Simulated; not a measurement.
# Br_i (9-fold void) in SrBr2 (Pnma), charge −1

Wanted: the geometry of Br_i (9-fold void) at charge −1 in SrBr2 (Pnma), and the states that it brings. We take a cell of 48 host atoms with 1 Br put in.

Method: plane-wave PAW DFT, PBEsol; relaxation and single points of a defect supercell at fixed charge in a uniform background.

## 1. Starting point

The cell holds 49 atoms: 16 Sr and 33 Br. Cell: a = 14.399 Å, b = 14.399 Å, c = 14.399 Å, α = 77.5°, β = 142.0°, γ = 115.3°. It derives from SrBr2 (space group Pnma). Nearest the centre at fractional (0.560, 0.608, 0.298): Br49 at 0.00 Å, Br46 at 3.05 Å, Br48 at 3.05 Å, Sr8 at 3.07 Å, Sr6 at 3.07 Å, Br18 at 3.09 Å, Br20 at 3.09 Å, Br36 at 3.14 Å. The cell carries charge −1.

Known beforehand: the electronic dielectric constant, (3.26, 3.26, 3.29), and the static one, (6.43, 6.55, 6.35), computed on the host (DFPT, PBEsol).

The cell's shortest repeat is 9.4 Å.

## 2. Relaxing the atoms, PBEsol

The atoms start from small random displacements, which break the site symmetry. Forces are taken at the zone centre alone. The cell holds 1 electron more than the neutral one, with a uniform background that keeps it neutral on the whole.

qm1.relax/input.yaml reads:

```yaml
crystal:
  lattice:
    - [-11.22793369, 4.68531584, 7.70129138]
    - [11.22793369, -4.68531584, 7.70129138]
    - [11.22793369, 4.68531584, -7.70129138]
  atoms:
    - { symbol: Sr, position: [0.19314351, 0.48405611, 0.5409126] }
    - { symbol: Sr, position: [0.19314351, 0.98405611, 0.0409126] }
    - { symbol: Sr, position: [0.69314351, 0.48405611, 0.0409126] }
    - { symbol: Sr, position: [0.69314351, 0.98405611, 0.5409126] }
    - { symbol: Sr, position: [0.30685649, 0.01594389, 0.4590874] }
    - { symbol: Sr, position: [0.30685649, 0.51594389, 0.9590874] }
    - { symbol: Sr, position: [0.80685649, 0.01594389, 0.9590874] }
    - { symbol: Sr, position: [0.80685649, 0.51594389, 0.4590874] }
    - { symbol: Sr, position: [0.30685649, 0.3477691, 0.2909126] }
    - { symbol: Sr, position: [0.30685649, 0.8477691, 0.7909126] }
    - { symbol: Sr, position: [0.80685649, 0.3477691, 0.7909126] }
    - { symbol: Sr, position: [0.80685649, 0.8477691, 0.2909126] }
    - { symbol: Sr, position: [0.19314351, 0.1522309, 0.7090874] }
    - { symbol: Sr, position: [0.19314351, 0.6522309, 0.2090874] }
    - { symbol: Sr, position: [0.69314351, 0.1522309, 0.2090874] }
    - { symbol: Sr, position: [0.69314351, 0.6522309, 0.7090874] }
    - { symbol: Br, position: [0.18381486, 0.00404353, 0.57022866] }
    - { symbol: Br, position: [0.18381486, 0.50404353, 0.07022866] }
    - { symbol: Br, position: [0.68381486, 0.00404353, 0.07022866] }
    - { symbol: Br, position: [0.68381486, 0.50404353, 0.57022866] }
    - { symbol: Br, position: [0.31618514, 0.49595647, 0.42977134] }
    - { symbol: Br, position: [0.31618514, 0.99595647, 0.92977134] }
    - { symbol: Br, position: [0.81618514, 0.49595647, 0.92977134] }
    - { symbol: Br, position: [0.81618514, 0.99595647, 0.42977134] }
    - { symbol: Br, position: [0.43496166, 0.37241774, 0.18745608] }
    - { symbol: Br, position: [0.43496166, 0.87241774, 0.68745608] }
    - { symbol: Br, position: [0.93496166, 0.37241774, 0.68745608] }
    - { symbol: Br, position: [0.93496166, 0.87241774, 0.18745608] }
    - { symbol: Br, position: [0.18381486, 0.1135862, 0.17977134] }
    - { symbol: Br, position: [0.18381486, 0.6135862, 0.67977134] }
    - { symbol: Br, position: [0.68381486, 0.1135862, 0.67977134] }
    - { symbol: Br, position: [0.68381486, 0.6135862, 0.17977134] }
    - { symbol: Br, position: [0.06503834, 0.25249442, 0.43745608] }
    - { symbol: Br, position: [0.06503834, 0.75249442, 0.93745608] }
    - { symbol: Br, position: [0.56503834, 0.25249442, 0.93745608] }
    - { symbol: Br, position: [0.56503834, 0.75249442, 0.43745608] }
    - { symbol: Br, position: [0.06503834, 0.12758226, 0.81254392] }
    - { symbol: Br, position: [0.06503834, 0.62758226, 0.31254392] }
    - { symbol: Br, position: [0.56503834, 0.12758226, 0.31254392] }
    - { symbol: Br, position: [0.56503834, 0.62758226, 0.81254392] }
    - { symbol: Br, position: [0.31618514, 0.3864138, 0.82022866] }
    - { symbol: Br, position: [0.31618514, 0.8864138, 0.32022866] }
    - { symbol: Br, position: [0.81618514, 0.3864138, 0.32022866] }
    - { symbol: Br, position: [0.81618514, 0.8864138, 0.82022866] }
    - { symbol: Br, position: [0.43496166, 0.24750558, 0.56254392] }
    - { symbol: Br, position: [0.43496166, 0.74750558, 0.06254392] }
    - { symbol: Br, position: [0.93496166, 0.24750558, 0.06254392] }
    - { symbol: Br, position: [0.93496166, 0.74750558, 0.56254392] }
  supercell: [1, 1, 1]
  defects:
    - { interstitial: { symbol: Br, position: [0.560456, 0.60816, 0.297704] } }
total_charge: -1
basis:
  ecutwfc: 420
  xc_grid: 2
hamiltonian:
  xc: pbesol
kpoints:
  mp_grid: { grid: [1, 1, 1] }
scf:
  occupations: { method: fixed }
  max_iter: 80
output:
  forces: true
  charged_corrections: { epsilon: [3.26, 3.26, 3.29], static_epsilon: [6.43, 6.55, 6.35] }
relax:
  f_tol: 0.03
  max_steps: 80
  random_displacement: { seed: 416 }
checkpoint:
  write: "../qm1.relax.run"
  compress: false
  write_wavefunctions: true
  write_every: 100000
```

Started as:

```sh
$ dft run input.yaml --threads 4 --pin off --max-ram 6594MiB --backend cpu --events-out ev --progress --plain --runs-dir out
```

Numbers of over 12 decimals in the logs are rounded to 6 here.

Log:

```text
[... repeated set-up lines and file paths are left out, and long positions are rounded to six places ...]
Engine: dft, aarch64-unknown-linux-gnu
Pseudopotentials: kind: paw
Pseudopotential: Sr, paw, valence charge 10, recommended cutoff 420 eV (normal), Sr.paw
Pseudopotential: Br, paw, valence charge 7, recommended cutoff 420 eV (normal), Br.paw
Functional definition: PBEsol
  exchange = pbesol_x
  correlation = pbesol_c
Crystal: 49 atoms, lattice volume = 1620.549 Å³
Basis set: ecut = 420 eV, 31671 PW (Γ), exchange–correlation on 200×200×200 points (8 copies of the dense FFT grid, shifted against one another)
Bands: 245, of which v1, the nominal top of the filled ones, is band 196 counted from 1 (195 counted from 0)
Symmetry: 1 space group operations
k-points: 1
Non-local potential: Sr, projectors of the file, l = 0: 3, l = 1: 2, l = 2: 2
Non-local potential: Br, projectors of the file, l = 0: 2, l = 1: 2, l = 2: 2
PAW form: soft (Blöchl's): semilocal exchange-correlation on the pseudo side does not see the compensation charge
PAW frozen core: Sr, regenerated for the run's functional, and the local potential with it (the file was generated under x = pbe(κ = 0.804, μ = 0.219515), c = pbe(β = 0.066725))
PAW frozen core: Br, regenerated for the run's functional, and the local potential with it (the file was generated under x = pbe(κ = 0.804, μ = 0.219515), c = pbe(β = 0.066725))
PAW one-centre angular grid: Sr, 110 points (default); XC on 64 Gauss nodes
PAW one-centre angular grid: Br, 110 points (default); XC on 64 Gauss nodes
Initial density: superposition of atomic densities (neutral atoms scaled as one to the charged cell's electrons: chi_scale 0, normalization atom), corrected by the library's trained network
Initial wavefunctions: pseudopotential atomic-orbital guess
Functional: x = pbesol(κ = 0.804, μ = 0.123457), c = pbesol(β = 0.046)
SCF iter   1: F=—  HF=-146275.398204 eV  |F-HF|=—  |Δ(HF+E_count)|=         —  Δρ=2.96e-3  dr2=3.06e-1  ethr=1.77e-3  ⟨swp⟩=8.0  Hψ=1052  notcnv=0  defer=47
preconditioner: auto → Resta (q_TF=auto, 2.154 Å⁻¹)  ε∞=2.7  [insulator: Δε(μ)=2.833 eV  Ē_g=13.409 eV  n_scr=264 (ndim 8)  ℏωp=17.5 eV  f_vac=0.063  ε∞_Penn≈2.7]
SCF iter   2: F=—  HF=-146275.330422 eV  |F-HF|=—  |Δ(HF+E_count)|=   6.78e-2  Δρ=1.43e-3  dr2=5.76e-2  ethr=7.80e-5  ⟨swp⟩=5.0  Hψ=392  notcnv=0  defer=47
SCF iter   3: F=—  HF=-146275.321583 eV  |F-HF|=—  |Δ(HF+E_count)|=   8.84e-3  Δρ=3.95e-4  dr2=3.00e-3  ethr=1.47e-5  ⟨swp⟩=9.0  Hψ=576  notcnv=0  defer=47
SCF iter   4: F=—  HF=-146275.323010 eV  |F-HF|=—  |Δ(HF+E_count)|=   1.43e-3  Δρ=1.00e-4  dr2=2.59e-4  ethr=7.65e-7  ⟨swp⟩=4.0  Hψ=350  notcnv=0  defer=47
SCF iter   5: F=—  HF=-146275.323348 eV  |F-HF|=—  |Δ(HF+E_count)|=   3.38e-4  Δρ=2.63e-5  dr2=1.79e-5  ethr=6.61e-8  ⟨swp⟩=2.0  Hψ=312  notcnv=0  defer=47
SCF iter   6: F=-146275.323397 eV  HF=-146275.323392 eV  |F-HF|=4.84e-6  |Δ(HF+E_count)|=   4.39e-5  Δρ=9.08e-6  dr2=3.73e-6  ethr=4.58e-9  ⟨swp⟩=5.0  Hψ=789  notcnv=0
SCF 1 converged in 6 iterations: F = -146275.323397 eV  dr2 = 3.73e-6
  greatest PAW one-centre occupation: 0.986 electrons in one spin orbital (limit 2), on the Sr atom at site 9 (counted from 0), in its partial waves of l = 0
relax step   1: F+E_penalty+E_count = -146275.32339668 eV  Δ(F+E_penalty+E_count) = +0.000e0 eV  max|allowed force component| = 1.061e0 eV/Å  Δτ_max = 0.0000 Å  (6 SCF iters, dr2 threshold 2.25e-5 eV, accepted)
[... the SCF cycles and remarks between the steps are left out from here to the last step ...]
relax step   2: F+E_penalty+E_count = -146276.41603741 eV  Δ(F+E_penalty+E_count) = -1.093e0 eV  max|allowed force component| = 4.404e-1 eV/Å  Δτ_max = 0.1916 Å  (5 SCF iters, dr2 threshold 7.04e-5 eV, accepted)
relax step   3: F+E_penalty+E_count = -146276.71043753 eV  Δ(F+E_penalty+E_count) = -2.944e-1 eV  max|allowed force component| = 1.374e-1 eV/Å  Δτ_max = 0.2000 Å  (6 SCF iters, dr2 threshold 1.21e-5 eV, accepted)
relax step   4: F+E_penalty+E_count = -146276.74662836 eV  Δ(F+E_penalty+E_count) = -3.619e-2 eV  max|allowed force component| = 4.612e-2 eV/Å  Δτ_max = 0.1020 Å  (6 SCF iters, dr2 threshold 1.84e-6 eV, accepted)
SCF iter   1: F=—  HF=-146276.749630 eV  |F-HF|=—  |Δ(HF+E_count)|=         —  Δρ=4.13e-4  dr2=4.98e-3  ethr=1.26e-5  ⟨swp⟩=6.0  Hψ=567  notcnv=0  defer=47
SCF iter   2: F=—  HF=-146276.748187 eV  |F-HF|=—  |Δ(HF+E_count)|=   1.44e-3  Δρ=1.87e-4  dr2=7.19e-4  ethr=1.27e-6  ⟨swp⟩=2.0  Hψ=432  notcnv=0  defer=47
SCF iter   3: F=—  HF=-146276.748020 eV  |F-HF|=—  |Δ(HF+E_count)|=   1.66e-4  Δρ=4.46e-5  dr2=2.50e-5  ethr=1.83e-7  ⟨swp⟩=3.0  Hψ=390  notcnv=0  defer=47
SCF iter   4: F=—  HF=-146276.747944 eV  |F-HF|=—  |Δ(HF+E_count)|=   7.58e-5  Δρ=6.54e-6  dr2=1.21e-6  ethr=6.38e-9  ⟨swp⟩=2.0  Hψ=398  notcnv=0  defer=47
SCF iter   5: F=—  HF=-146276.747945 eV  |F-HF|=—  |Δ(HF+E_count)|=   4.66e-7  Δρ=2.27e-6  dr2=1.15e-7  ethr=2.55e-11  ⟨swp⟩=5.0  Hψ=936  notcnv=0
SCF iter   6: F=-146276.747945 eV  HF=-146276.747945 eV  |F-HF|=6.43e-9  |Δ(HF+E_count)|=   1.59e-7  Δρ=4.93e-7  dr2=8.69e-9  ethr=2.55e-11  ⟨swp⟩=4.0  Hψ=732  notcnv=0
SCF 5 converged in 6 iterations: F = -146276.747945 eV  dr2 = 8.69e-9
relax step   5: F+E_penalty+E_count = -146276.74794513 eV  Δ(F+E_penalty+E_count) = -1.317e-3 eV  max|allowed force component| = 9.298e-3 eV/Å  Δτ_max = 0.0265 Å  (6 SCF iters, accepted)
NSCF: frozen V_eff on 1 k-points
the band table was solved once a step of the walk had ended and its energy, with any forces and stress, was formed, with the checks that follow a solve (1323 applications of the Hamiltonian). They found nothing against the state; [...]
SCF converged after 6 iterations
Free energy (F): -146276.747945 eV
Harris-Foulkes:  -146276.747945 eV  (|F-HF|=6.43e-9)
Internal energy: -146276.747945 eV  (E = F + TS)
E sigma→0 (E₀):  -146276.747945 eV
Fermi energy:    3.607531 eV
--- Per-component energies (eV) ---
  E_band       = -2438.171253
  E_kinetic    = 8362.654120
  E_local      = -19529.051720  (includes V_loc(G=0)·N_el)
  E_nonlocal   = 5587.251074
  E_hartree    = 5122.969505
  E_xc         = -11411.330143
  E_vxc        = -6054.351259  (∫ρ·V_xc dr)
  E_paw        = -115004.957609  (= ΣΔE_a)
  E_vpaw       = -1050.612296  (= ΣTr[D̂ρ^β])
  E_aug_tail   = -0.000026  (compensation charges beyond the density's cutoff)
  E_ewald      = -19409.477626
  E_core_change = 5.194480  (= ΣΔE_core)
  E_smearing   = -0.000000  (= −TS)
  E_closure    = 0.000000  (closes the sum)
  E_deformation_potential = -10.932787  (in the stress; not in F)
  Σ components = -146276.747945   (vs F -146276.747945, Δ=0.00e0)
--- Forces (eV/Å), atoms counted from 1 ---
  atom   1  Sr     0.00108341    -0.00027952    -0.00046789
  atom   2  Sr    -0.00169340    -0.00011611     0.00040449
  [... 3 atoms left out ...]
  atom   6  Sr     0.00432497     0.00151489     0.00317808
  [... 1 atom left out ...]
  atom   8  Sr     0.00454229    -0.00191744     0.00294098
  [... 9 atoms left out ...]
  atom  18  Br     0.00043455     0.00130211    -0.00190940
  [... 1 atom left out ...]
  atom  20  Br     0.00010929    -0.00176559    -0.00070641
  [... 4 atoms left out ...]
  atom  25  Br    -0.00129291    -0.00038769    -0.00083515
  [... 6 atoms left out ...]
  atom  32  Br     0.00103712     0.00008999     0.00064417
  [... 3 atoms left out ...]
  atom  36  Br     0.00038077     0.00019460    -0.00227202
  [... 9 atoms left out ...]
  atom  46  Br    -0.00139552    -0.00074363     0.00333658
  [... 1 atom left out ...]
  atom  48  Br    -0.00061484     0.00083983     0.00323053
  atom  49  Br    -0.00030451     0.00077252     0.00504396
  max |Σ_I F_I| component: 7.48e-5 eV/Å
--- Charged-cell corrections in eV (Makov–Payne, q = -1.000 e, ε = [6.430, 6.550, 6.350]) ---
  F (periodic)     = -146276.747945  (uncorrected; the corrections below are reported, never added to it)
  E_corr1          = +0.260469  (monopole, q²α_M/2ε̄L, of the cell on which ε is isotropic)
  F Makov-Payne    = -146276.487477  (F + E_corr1; no measured alignment; for a localised charge, not one spread in a band: unchecked)
  no potential alignment in this run, which stands beside a crystal: run the host's input off dft write-host-input, and read the two finished runs by dft place-levels (neither reads a slab, a wire or a sheet, whose cell leaves a vacuum)
--- Band table (eV) ---
  k-point 0: bands = ["-30.2754", "-30.2728", "-30.2707", "-30.2602", [... 237 left out ...] "9.5931", "9.6385", "9.6497", "9.6751"]
--- Relaxed structure (5 steps of the walk, 5 accepted, 0 SCFs on fresh bases) ---
  F+E_penalty+E_count = -146276.74794513 eV   max|allowed force component| = 9.298e-3 eV/Å
  atoms:
    - { symbol: Sr, position: [0.191021, 0.482273, 0.540765] }
    - { symbol: Sr, position: [0.194805, 0.986135, 0.040779] }
    [... 3 atoms left out ...]
    - { symbol: Sr, position: [0.318223, 0.520928, 0.971570] }
    [... 1 atom left out ...]
    - { symbol: Sr, position: [0.798890, 0.520938, 0.452213] }
    [... 9 atoms left out ...]
    - { symbol: Br, position: [0.157420, 0.499480, 0.052215] }
    [... 1 atom left out ...]
    - { symbol: Br, position: [0.696694, 0.499446, 0.591514] }
    [... 4 atoms left out ...]
    - { symbol: Br, position: [0.427197, 0.353505, 0.175866] }
    [... 6 atoms left out ...]
    - { symbol: Br, position: [0.691988, 0.612488, 0.169934] }
    [... 3 atoms left out ...]
    - { symbol: Br, position: [0.559143, 0.759690, 0.449946] }
    [... 9 atoms left out ...]
    - { symbol: Br, position: [0.407128, 0.757500, 0.028374] }
    [... 1 atom left out ...]
    - { symbol: Br, position: [0.978634, 0.757476, 0.599796] }
    - { symbol: Br, position: [0.571392, 0.620369, 0.298464] }
```

Elapsed: 49 s, on 4 threads of Arm Neoverse V1, shared host; peak memory 1.7 GiB.

The steps of the relaxation:

| step | energy less that of the first step (eV) | largest force component (eV/Å) |
| --- | --- | --- |
| 1 | 0.0000 | 1.0610 |
| 2 | -1.0926 | 0.4404 |
| 3 | -1.3870 | 0.1374 |
| 4 | -1.4232 | 0.0461 |
| 5 | -1.4245 | 0.0093 |

The atoms that moved most (Å, from the sites as typed, ahead of the random displacement, the mean shift of all atoms taken out):

```
atom      dx      dy      dz  length
Sr12   0.055   0.000  -0.365   0.369
Br46   0.042  -0.335   0.129   0.361
Br48   0.041   0.335   0.129   0.361
Br36   0.288   0.000  -0.083   0.300
Br25  -0.254   0.000  -0.113   0.279
Sr10  -0.091   0.000   0.252   0.268
Br32  -0.214   0.000   0.133   0.252
Br18   0.044  -0.184  -0.097   0.213
```

The largest force component ends at 0.0093 eV/Å, within the tolerance of 0.03 eV/Å. The energy fell by 1.42 eV, counted from the randomly displaced start.

Neighbours of Br49 at the end:

| atom | distance (Å) |
| --- | --- |
| Sr6 | 2.982 |
| Sr8 | 2.982 |
| Sr12 | 3.257 |
| Br46 | 3.285 |
| Br48 | 3.285 |
| Br18 | 3.406 |
| Br20 | 3.406 |
| Br36 | 3.408 |
| Br32 | 3.432 |

[end of part 1 of 2]

[Logs are printed without paths, hosts, clocks, repeated set-up lines and the standing remarks that a program may print on its own settings, such as how far it seeks lower states.]

[Hosts, paths, dates, database ids (printed as entryN), source tags and the programs' standing remarks are cut or masked in the printed files.]

[A defect's name tells the site on which it was built; relaxed atoms can leave that site.]

[For some hosts the program warned that the k-mesh of the response run may be too coarse for force constants and the static dielectric constant; such warnings are not shown here.]
